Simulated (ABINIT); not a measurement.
**SrTiO3 (Tausonite): G0W0 with and without spin-orbit coupling**

Wanted: the effect of spin-orbit coupling on the quasiparticle gap of SrTiO3 (Tausonite).

Method: PBE and many-body steps on it, plane waves, in ABINIT 10.8.3.

**The experiments to reproduce.**

- Gap 3.77 eV: direct gap (M0 critical point); spectroscopic ellipsometry, second-derivative fit; 300 K; bulk crystal (commercial single crystal) (“Optical probe of ferroelectric order in bulk and thin film perovskite titanates”, 2013, arxiv:1309.1245).

## 1. The structure

It takes space group Pm-3m (No. 221, cubic). Conventional cell: a = 3.905 Å, b = 3.905 Å, c = 3.905 Å, α = 90.00°, β = 90.00°, γ = 90.00°. Sr has 12 O at 2.76 Å nearest. Ti has 6 O at 1.95 Å nearest. O has 2 Ti at 1.95 Å and 4 Sr at 2.76 Å nearest. Farther neighbours and most contacts between anions are not listed.

The cell and positions come from the Crystallography Open Database and are kept as given unless a step says otherwise.

## 2. Empty states on the mesh, 4×4×4 mesh, 112 bands

This step: ABINIT 10.8.3; DFT, PBE, plane waves, norm-conserving pseudopotentials.

The sums over transitions need many empty states on a uniform mesh; this step solves for them.

File run.abi:

```
acell 3*1.0 Angstrom
rprim 
  3.905280000000 0.000000000000 0.000000000000
  0.000000000000 3.905280000000 0.000000000000
  0.000000000000 0.000000000000 3.905280000000
ntypat 3
znucl 38 22 8
natom 5
typat 1 2 3 3 3
xred 
  0.500000000000 0.500000000000 0.500000000000
  0.000000000000 0.000000000000 0.000000000000
  0.500000000000 0.000000000000 0.000000000000
  0.000000000000 0.500000000000 0.000000000000
  0.000000000000 0.000000000000 0.500000000000
pp_dirpath "pseudos"
pseudos "Sr.upf, Ti.upf, O.upf"
ecut 38
ngkpt 4 4 4
nshiftk 1
shiftk 0 0 0
kptopt 1
chksymbreak 0
iscf -2
irdden 1
istwfk *1
nband 112
nbdbuf 10
tolwfr 1e-09
nstep 60
prtvol 0
indata_prefix "in"
outdata_prefix "out"
tmpdata_prefix "tmp"
```

On the command line:

```
$ OMP_NUM_THREADS=1 mpirun -n 8 abinit run.abi > log
```

Numbers of over 12 decimals in the logs are rounded to 6 here.

The log of the run:

```text
.Version 10.8.3 of ABINIT. v10.8.2 released Aug 2026.

 Symmetries : space group Pm -3 m (#221); Bravais cP (primitive cubic)
[... echo of the input left out ...]
== DATASET  1 ==================================================================
-   mpi_nproc: 8, omp_nthreads: 1 (-1 if OMP is not activated)
-    --> not optimal distribution: autoparal keyword recommended in input file <--

--- !DatasetInfo
iteration_state: {dtset: 1, }
dimensions: {natom: 5, nkpt: 10, mband: 112, nsppol: 1, nspinor: 1, nspden: 1, mpw: 4632, }
cutoff_energies: {ecut:  38.0, pawecutdg:  -1.0, }
[...]
2.46055    2.46055    2.48670    2.48670    2.48670    2.54812    2.54812    2.60662
   2.60731    2.63961    2.63961    2.63961    2.79410    2.79691    2.79721    2.86460
 prteigrs : prtvol=0 or 1, do not print more k-points.

== END DATASET(S) ==============================================================
================================================================================

 -outvars: echo values of variables after computation  --------
            nband         112
             nkpt          10
          spgroup         221
 [... the other variables as echoed above ...]

 Calculation completed.
```

Run time: 30 s. Hardware: 8 MPI ranks of Arm Neoverse V2, shared host; peak memory 0.6 GiB; 4 min of CPU time.

Numbers from this step:

- gap: 1.908 eV
- k of the valence top: 0.5, 0.5, 0.5
- k of the conduction bottom: 0, 0, 0
- least direct gap: 2.263 eV
- k points computed: 10
- lowest point of the top converged band, above the valence top: 61.0452 eV

On this mesh the gap is 1.908 eV.

The density comes from a self-consistent run that is not shown.

## 3. Screening, 4×4×4 mesh, 102 bands, screening to 133.3 eV

The RPA dielectric matrix is built and inverted for each q.

This step: RPA screening on PBE, plane waves, norm-conserving pseudopotentials.

run.abi, as its differences from that of step 2:

```diff
@@ -23,10 +23,11 @@
 chksymbreak 0
-iscf -2
-irdden 1
 istwfk *1
-nband 112
-nbdbuf 10
-tolwfr 1e-09
-nstep 60
-prtvol 0
+occopt 1
+irdwfk 1
+optdriver 3
+nband 102
+ecuteps 4.9
+inclvkb 0
+awtr 1
+symchi 1
 indata_prefix "in"
```

The log of the run:

```text
.Version 10.8.3 of ABINIT. v10.8.2 released Aug 2026.

 Symmetries : space group Pm -3 m (#221); Bravais cP (primitive cubic)
[... echo of the input left out ...]
== DATASET  1 ==================================================================
-   mpi_nproc: 8, omp_nthreads: 1 (-1 if OMP is not activated)

--- !DatasetInfo
iteration_state: {dtset: 1, }
dimensions: {natom: 5, nkpt: 10, mband: 102, nsppol: 1, nspinor: 1, nspden: 1, mpw: 4632, }
cutoff_energies: {ecut:  38.0, pawecutdg:  -1.0, }
electrons: {nelect:   4.00000000E+01, charge:   0.00000000E+00, occopt:   1.00000000E+00, tsmear:   1.00000000E-02, }

 SCREENING: Calculation of the susceptibility and dielectric matrices

 Based on a program developped by R.W. Godby, V. Olevano, G. Onida, and L. Reining.
 Incorporated in ABINIT by V. Olevano, G.-M. Rignanese, and M. Torrent.
.Using double precision arithmetic ; gwpc =  8

[... cell and pseudopotentials left out ...]
--------------------------------------------------------------------------------

 ==== K-mesh for the wavefunctions ====
 Number of points in the irreducible wedge :    10
[... list of points left out ...]
 Together with 48 symmetry operations and time-reversal symmetry
 yields    64 points in the full Brillouin Zone.

 ==== Q-mesh for the screening function ====
 Number of points in the irreducible wedge :    10
[... list of points left out ...]
 Together with 48 symmetry operations and time-reversal symmetry
 yields    64 points in the full Brillouin Zone.

 setmesh: FFT mesh size selected  =    27x   27x   27
          total number of points  =        19683

 vcoul_init : cutoff-mode = AUXILIARY_FUNCTION
 q-points for optical limit:   1
     1)      0.000010    0.000020    0.000030

- screening: taking advantage of time-reversal symmetry
- Maximum band index for partially occupied states nbvw = 20
- Remaining bands to be divided among processors   nbcw = 82
- Number of bands treated by each node ~10

 Number of electrons calculated from density =   40.0000; Expected =   40.0000
 average of density, n =  0.099519
 r_s =    1.3387
 omega_plasma =   30.4305 [eV]

 calculating chi0 at frequencies [eV] :
  1    0.000000E+00    0.000000E+00
  2    0.000000E+00    3.043050E+01

--------------------------------------------------------------------------------
  q-point number  1        q = ( 0.000000, 0.000000, 0.000000) [r.l.u.]
--------------------------------------------------------------------------------
[... chi0 elements left out ...]
 For q-point:  0.000010 0.000020 0.000030
  dielectric constant =   7.4627
  dielectric constant without local fields =   7.9159

  Average fulfillment of the sum rule on Im[epsilon] for q-point    1 :     58.76  [%]
[... wings left out ...]
  q-point number  2        q = ( 0.250000, 0.000000, 0.000000) [r.l.u.]
--------------------------------------------------------------------------------
[... chi0 elements left out ...]
  Average fulfillment of the sum rule on Im[epsilon] for q-point    2 :     71.55  [%]

 [... 8 further q-points ...]
```

Elapsed: 22 s, on 8 MPI ranks; peak memory 1.5 GiB; 3 min of CPU time.

This step gave:

```
ε∞ with local fields, on this mesh, along the program's q direction : 7.463
the same without local fields                                       : 7.916
plasma frequency                                                    : 30.43 eV
plane waves in the screening matrix                                 : 203
```

Local fields lower ε∞ by 6 %. On a Γ-centred mesh this coarse the value itself is usually too large, while a short band sum pulls it down.

## 4. Scalar-relativistic

The self-energy is evaluated for the states that the input lists, and the levels follow from it, in one-shot runs by the linearised quasiparticle equation.

This step: G0W0 on PBE, plane waves, norm-conserving pseudopotentials.

run.abi, as its differences from that of step 3:

```diff
@@ -26,8 +26,21 @@
 irdwfk 1
-optdriver 3
+optdriver 4
 nband 102
+gwcalctyp 0
+ecutsigx 38
+symsigma 1
+nkptgw 4
+kptgw 
+  0.5000000000 0.5000000000 0.5000000000
+  0.0000000000 0.0000000000 0.0000000000
+  0.5000000000 0.0000000000 0.0000000000
+  0.5000000000 0.5000000000 0.0000000000
+bdgw 
+  18 23
+  18 23
+  19 23
+  18 22
 ecuteps 4.9
-inclvkb 0
-awtr 1
-symchi 1
+irdscr 1
+ppmodel 1
 indata_prefix "in"
```

The log of the run:

```text
.Version 10.8.3 of ABINIT. v10.8.2 released Aug 2026.

 Symmetries : space group Pm -3 m (#221); Bravais cP (primitive cubic)
[... echo of the input left out ...]
== DATASET  1 ==================================================================
-   mpi_nproc: 8, omp_nthreads: 1 (-1 if OMP is not activated)

--- !DatasetInfo
iteration_state: {dtset: 1, }
dimensions: {natom: 5, nkpt: 10, mband: 102, nsppol: 1, nspinor: 1, nspden: 1, mpw: 4632, }
cutoff_energies: {ecut:  38.0, pawecutdg:  -1.0, }
electrons: {nelect:   4.00000000E+01, charge:   0.00000000E+00, occopt:   1.00000000E+00, tsmear:   1.00000000E-02, }

 SIGMA: Calculation of the GW corrections

 Based on a program developped by R.W. Godby, V. Olevano, G. Onida, and L. Reining.
 Incorporated in ABINIT by V. Olevano, G.-M. Rignanese, and M. Torrent.
.Using double precision arithmetic ; gwpc =  8

[... cell and pseudopotentials left out ...]
--------------------------------------------------------------------------------

 ==== K-mesh for the wavefunctions ====
 Number of points in the irreducible wedge :    10
[... list of points left out ...]
 Together with 48 symmetry operations and time-reversal symmetry
 yields    64 points in the full Brillouin Zone.

 ==== Q-mesh for screening function ====
 Number of points in the irreducible wedge :    10
[... list of points left out ...]
 Together with 48 symmetry operations and time-reversal symmetry
 yields    64 points in the full Brillouin Zone.

 vcoul_init : cutoff-mode = AUXILIARY_FUNCTION
 q-points for optical limit:   1
     1)      0.000010    0.000020    0.000030
 setmesh: FFT mesh size selected  =    45x   45x   45
          total number of points  =        91125

 Number of electrons calculated from density =   40.0000; Expected =   40.0000
 average of density, n =  0.099519
 r_s =    1.3387
 omega_plasma =   30.4305 [eV]

 === KS Band Gaps ===
  >>>> For spin  1
   Minimum direct gap =   2.2628 [eV], located at k-point      :   0.0000  0.0000  0.0000
   Fundamental gap    =   1.9077 [eV], Top of valence bands at :   0.5000  0.5000  0.5000
                                       Bottom of conduction at :   0.0000  0.0000  0.0000
 SIGMA fundamental parameters:
 PLASMON POLE MODEL  1
 number of plane-waves for SigmaX                 4457
 number of plane-waves for SigmaC and W            203
 number of plane-waves for wavefunctions          4457
 number of bands                                   102
 number of independent spin polarizations            1
 number of spinorial components                      1
 number of k-points in IBZ                          10
 number of q-points in IBZ                          10
 number of symmetry operations                      48
 number of k-points in BZ                           64
 number of q-points in BZ                           64
 number of frequencies for dSigma/dE                 9
 frequency step for dSigma/dE [eV]                0.25
 number of omega for Sigma on real axis              0
 max omega for Sigma on real axis  [eV]           0.00
 zcut for avoiding poles [eV]                     0.10

 EPSILON^-1 parameters (SCR file):
 dimension of the eps^-1 matrix on file            203
 dimension of the eps^-1 matrix used               203
 number of plane-waves for wavefunctions          4457
 number of bands                                   102
 number of q-points in IBZ                          10
 number of frequencies                               2
 number of real frequencies                          1
 number of imag frequencies                          1

 matrix elements of self-energy operator (all in [eV])

 Perturbative Calculation

--- !SelfEnergy_ee
iteration_state: {dtset: 1, }
kpoint     : [   0.500,    0.500,    0.500, ]
spin       : 1
KS_gap     :    4.517
QP_gap     :    6.434
Delta_QP_KS:    1.917
data: !SigmaeeData |
     Band     E0 <VxcDFT>   SigX SigC(E0)      Z dSigC/dE  Sig(E)    E-E0       E
       18   6.925 -20.195 -25.189   5.103   0.772  -0.296 -20.110   0.085   7.010
       19   6.925 -20.195 -25.189   5.103   0.772  -0.296 -20.110   0.085   7.010
       20   6.925 -20.195 -25.189   5.103   0.772  -0.296 -20.110   0.085   7.010
       21  11.442 -21.983 -12.959  -6.351   0.749  -0.336 -19.982   2.002  13.443
       22  11.442 -21.983 -12.959  -6.351   0.749  -0.336 -19.982   2.002  13.443
       23  11.442 -21.983 -12.959  -6.351   0.749  -0.336 -19.982   2.002  13.443

--- !SelfEnergy_ee
iteration_state: {dtset: 1, }
kpoint     : [   0.000,    0.000,    0.000, ]
spin       : 1
KS_gap     :    2.263
QP_gap     :    3.838
Delta_QP_KS:    1.576
data: !SigmaeeData |
     Band     E0 <VxcDFT>   SigX SigC(E0)      Z dSigC/dE  Sig(E)    E-E0       E
[...]
--- !SelfEnergy_ee
iteration_state: {dtset: 1, }
kpoint     : [   0.500,    0.000,    0.000, ]
spin       : 1
KS_gap     :    2.804
QP_gap     :    4.515
Delta_QP_KS:    1.712
data: !SigmaeeData |
     Band     E0 <VxcDFT>   SigX SigC(E0)      Z dSigC/dE  Sig(E)    E-E0       E
[...]
--- !SelfEnergy_ee
iteration_state: {dtset: 1, }
kpoint     : [   0.500,    0.500,    0.000, ]
spin       : 1
KS_gap     :    3.925
QP_gap     :    5.781
Delta_QP_KS:    1.857
data: !SigmaeeData |
     Band     E0 <VxcDFT>   SigX SigC(E0)      Z dSigC/dE  Sig(E)    E-E0       E
[...]
20   6.839 -20.001 -24.995   5.079   0.772  -0.295 -19.935   0.066   6.905
       21  10.764 -21.573 -13.350  -5.683   0.757  -0.321 -19.650   1.923  12.686
       22  10.764 -21.573 -13.350  -5.683   0.757  -0.321 -19.650   1.923  12.686

== END DATASET(S) ==============================================================
================================================================================

 -outvars: echo values of variables after computation  --------
           etotal      0.0000000000E+00
            nband         102
             nkpt          10
          spgroup         221
 [... the other variables as echoed above ...]

 Calculation completed.
```

Elapsed: 12 s, on 8 MPI ranks; peak memory 1.7 GiB.

This step gave:

```yaml
g0w0_gap_on_the_mesh: 3.465 eV
starting_gap_on_the_mesh: 1.908 eV
k_of_the_valence_top: 0.5, 0.5, 0.5
k_of_the_conduction_bottom: 0, 0, 0
z_at_the_valence_top: 0.772
z_at_the_conduction_bottom: 0.786
least_direct_g0w0_gap_on_the_computed_points: 3.838 eV
```

The gap on the mesh goes from 1.91 eV to 3.46 eV, a correction of +1.56 eV.

## 5. Empty states on the mesh, 4×4×4 mesh, 224 bands

This step: DFT, PBE with spin-orbit coupling, plane waves, norm-conserving pseudopotentials.

run.abi, as its differences from that of step 4:

```diff
@@ -18,2 +18,3 @@
 ecut 38
+nspinor 2
 ngkpt 4 4 4
@@ -23,24 +24,10 @@
 chksymbreak 0
+iscf -2
+irdden 1
 istwfk *1
-occopt 1
-irdwfk 1
-optdriver 4
-nband 102
-gwcalctyp 0
-ecutsigx 38
-symsigma 1
-nkptgw 4
-kptgw 
-  0.5000000000 0.5000000000 0.5000000000
-  0.0000000000 0.0000000000 0.0000000000
-  0.5000000000 0.0000000000 0.0000000000
-  0.5000000000 0.5000000000 0.0000000000
-bdgw 
-  18 23
-  18 23
-  19 23
-  18 22
-ecuteps 4.9
-irdscr 1
-ppmodel 1
+nband 224
+nbdbuf 20
+tolwfr 1e-09
+nstep 60
+prtvol 0
 indata_prefix "in"
```

The log of the run:

```text
.Version 10.8.3 of ABINIT. v10.8.2 released Aug 2026.

 Symmetries : space group Pm -3 m (#221); Bravais cP (primitive cubic)
[... echo of the input left out ...]
== DATASET  1 ==================================================================
-   mpi_nproc: 8, omp_nthreads: 1 (-1 if OMP is not activated)
-    --> not optimal distribution: autoparal keyword recommended in input file <--

--- !DatasetInfo
iteration_state: {dtset: 1, }
dimensions: {natom: 5, nkpt: 10, mband: 224, nsppol: 1, nspinor: 2, nspden: 1, mpw: 4632, }
cutoff_energies: {ecut:  38.0, pawecutdg:  -1.0, }
[...]
2.60711    2.60711    2.63958    2.63958    2.63958    2.63958    2.63964    2.63964
   2.79394    2.79441    2.79678    2.79682    2.79712    2.79780    2.85975    2.86410
 prteigrs : prtvol=0 or 1, do not print more k-points.

== END DATASET(S) ==============================================================
================================================================================

 -outvars: echo values of variables after computation  --------
            nband         224
             nkpt          10
          spgroup         221
 [... the other variables as echoed above ...]

 Calculation completed.
```

Wall time 3.2 min (8 MPI ranks); peak memory 0.97 GiB; 26 min of CPU time.

Numbers from this step:

| Quantity | Value |
| --- | --- |
| gap | 1.874 eV |
| k of the valence top | 0.5, 0.5, 0.5 |
| k of the conduction bottom | 0, 0, 0 |
| least direct gap | 2.214 eV |
| k points computed | 10 |
| lowest point of the top converged band, above the valence top | 61.0294 eV |

On this mesh the gap is 1.874 eV.

The density comes from a self-consistent run that is not shown, made with spin-orbit coupling and fully relativistic files.

## 6. Screening, 4×4×4 mesh, 204 bands, screening to 133.3 eV

This step: RPA screening on PBE with spin-orbit coupling, plane waves, norm-conserving pseudopotentials.

run.abi, as its differences from that of step 5:

```diff
@@ -24,10 +24,11 @@
 chksymbreak 0
-iscf -2
-irdden 1
 istwfk *1
-nband 224
-nbdbuf 20
-tolwfr 1e-09
-nstep 60
-prtvol 0
+occopt 1
+irdwfk 1
+optdriver 3
+nband 204
+ecuteps 4.9
+inclvkb 0
+awtr 1
+symchi 1
 indata_prefix "in"
```

The log of the run:

```text
.Version 10.8.3 of ABINIT. v10.8.2 released Aug 2026.

 Symmetries : space group Pm -3 m (#221); Bravais cP (primitive cubic)
[... echo of the input left out ...]
== DATASET  1 ==================================================================
-   mpi_nproc: 8, omp_nthreads: 1 (-1 if OMP is not activated)

--- !DatasetInfo
iteration_state: {dtset: 1, }
dimensions: {natom: 5, nkpt: 10, mband: 204, nsppol: 1, nspinor: 2, nspden: 1, mpw: 4632, }
cutoff_energies: {ecut:  38.0, pawecutdg:  -1.0, }
electrons: {nelect:   4.00000000E+01, charge:   0.00000000E+00, occopt:   1.00000000E+00, tsmear:   1.00000000E-02, }

 SCREENING: Calculation of the susceptibility and dielectric matrices

 Based on a program developped by R.W. Godby, V. Olevano, G. Onida, and L. Reining.
 Incorporated in ABINIT by V. Olevano, G.-M. Rignanese, and M. Torrent.
.Using double precision arithmetic ; gwpc =  8

[... cell and pseudopotentials left out ...]
--------------------------------------------------------------------------------

 ==== K-mesh for the wavefunctions ====
 Number of points in the irreducible wedge :    10
[... list of points left out ...]
 Together with 48 symmetry operations and time-reversal symmetry
 yields    64 points in the full Brillouin Zone.

 ==== Q-mesh for the screening function ====
 Number of points in the irreducible wedge :    10
[... list of points left out ...]
 Together with 48 symmetry operations and time-reversal symmetry
 yields    64 points in the full Brillouin Zone.

 setmesh: FFT mesh size selected  =    27x   27x   27
          total number of points  =        19683

 vcoul_init : cutoff-mode = AUXILIARY_FUNCTION
 q-points for optical limit:   1
     1)      0.000010    0.000020    0.000030

- screening: taking advantage of time-reversal symmetry
- Maximum band index for partially occupied states nbvw = 40
- Remaining bands to be divided among processors   nbcw = 164
- Number of bands treated by each node ~20

 Number of electrons calculated from density =   40.0000; Expected =   40.0000
 average of density, n =  0.099519
 r_s =    1.3387
 omega_plasma =   30.4305 [eV]

 calculating chi0 at frequencies [eV] :
  1    0.000000E+00    0.000000E+00
  2    0.000000E+00    3.043050E+01

--------------------------------------------------------------------------------
  q-point number  1        q = ( 0.000000, 0.000000, 0.000000) [r.l.u.]
--------------------------------------------------------------------------------
[... chi0 elements left out ...]
 For q-point:  0.000010 0.000020 0.000030
  dielectric constant =   7.5099
  dielectric constant without local fields =   7.9646

  Average fulfillment of the sum rule on Im[epsilon] for q-point    1 :     58.76  [%]
[... wings left out ...]
  q-point number  2        q = ( 0.250000, 0.000000, 0.000000) [r.l.u.]
--------------------------------------------------------------------------------
[... chi0 elements left out ...]
  Average fulfillment of the sum rule on Im[epsilon] for q-point    2 :     71.61  [%]

 [... 8 further q-points ...]
```

Wall time 3.4 min (8 MPI ranks); peak memory 4.2 GiB; 27 min of CPU time.

This step gave:

| Quantity | Value |
| --- | --- |
| ε∞ with local fields, on this mesh, along the program's q direction | 7.510 |
| the same without local fields | 7.965 |
| plasma frequency | 30.43 eV |
| plane waves in the screening matrix | 203 |

(Part 1 of 2 ends here.)

[Paths, hosts, dates, memory and timing lines, banners, echoed tables and standing remarks are left out of the program output.]

[Logs are printed without paths, hosts, clocks, repeated set-up lines and the standing remarks that a program may print on its own settings, such as how far it seeks lower states.]

[Runs of the session that timed out or met a known fault of the program may be left out.]

[Hosts, paths, dates, database ids (printed as entryN), source tags and the programs' standing remarks are cut or masked in the printed files.]

[G0W0 gaps are taken among the corrected bands and points alone; a level outside them can change the order at an edge.]

[Where the unnamed code stands beside ABINIT at settings called matched, ABINIT's density can come from a denser mesh and the files from another edition; pairs whose starting gaps differed by over 0.03 eV were left out, so agreement reads better than it is.]
